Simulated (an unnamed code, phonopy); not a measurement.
## NaF (Villiaumite): free energy at 300 K against volume, fitted and tested on a withheld row

System: NaF (Villiaumite), 1 Na and 1 F in the cell, space group Fm-3m. From the study “How NaF (Villiaumite, Fm-3m) expands on warming”.

Method: DFT r2SCAN, scalar-relativistic, plane waves, PAW (unnamed code).

The table, with one value held back:

```
volume (Å³/atom)  free energy at 300 K (meV/atom)
          12.124                             7.66
          12.307                             6.14
           12.43                                ?
          12.743                             5.88
          13.065                             8.26
          13.394                            12.61
          13.732                            18.73
```

Q: What free energy at 300 K should the row at volume = 12.43 Å³/atom hold? Fit a suitable law to the other rows.

**Law.** Energy against volume follows the Birch–Murnaghan form, which is a polynomial in the Eulerian strain: third order, a cubic in t = (V/12.743)^(−2/3) − 1. In symbols, E = c0 + c1 t + c2 t² + c3 t³, with free energy at 300 K in meV/atom.

**Fit.** Least squares on 6 rows gives c0 = 5.8751, c1 = -81.6112, c2 = 3893.44 and c3 = 2701.4.

```
volume (Å³/atom)          t  computed     fit  computed − fit
          12.124   0.033754      7.66   7.660           0.000
          12.307   0.023481      6.14   6.140           0.000
          12.743          0      5.88   5.875           0.005
          13.065  -0.016499      8.26   8.269          -0.009
          13.394  -0.032671     12.61  12.603           0.007
          13.732   -0.04861     18.73  18.732          -0.002
```

The slope vanishes at t = 0.01037, so the minimum lies at V = 12.743 × (1 + t)^(−3/2) = 12.55 Å³/atom. There B = V d²E/dV² = (4/9)(1 + t)² (d²E/dt²) / V = 46.1 GPa.

**Prediction.** At volume = 12.43 Å³/atom, t = 0.016718, so the law predicts 5.612 meV/atom. The computed value is 5.61 meV/atom, within one unit of its last digit of the prediction. The row lies between fitted rows, so this is an interpolation. The miss is of the size of the rounding of the printed values.

Wall times in the study that this comes from, which may hold more runs than are used here (unnamed code, r2SCAN, NaF, 2 atoms), all on 4 threads of Arm Neoverse V1, shared host:

| run | k-mesh | cutoff | q-mesh | runs | wall time |
| --- | --- | --- | --- | --- | --- |
| SCF | 6×6×6 | 500 eV | – | 1 | 1.2 s |
| cell relaxation | 8×8×8 | 500 eV | – | 2 | 1.7 to 2.8 s each |
| DFPT phonons and thermal expansion | 8×8×8 | 580 eV | 4×4×4 | 1 | 51 min |

[Logs are printed without paths, hosts, clocks, repeated set-up lines and the standing remarks that a program may print on its own settings, such as how far it seeks lower states.]

[Hosts, paths, dates, database ids (printed as entryN), source tags and the programs' standing remarks are cut or masked in the printed files.]

[A step with changed settings may run another functional than the one named; its input shows which.]
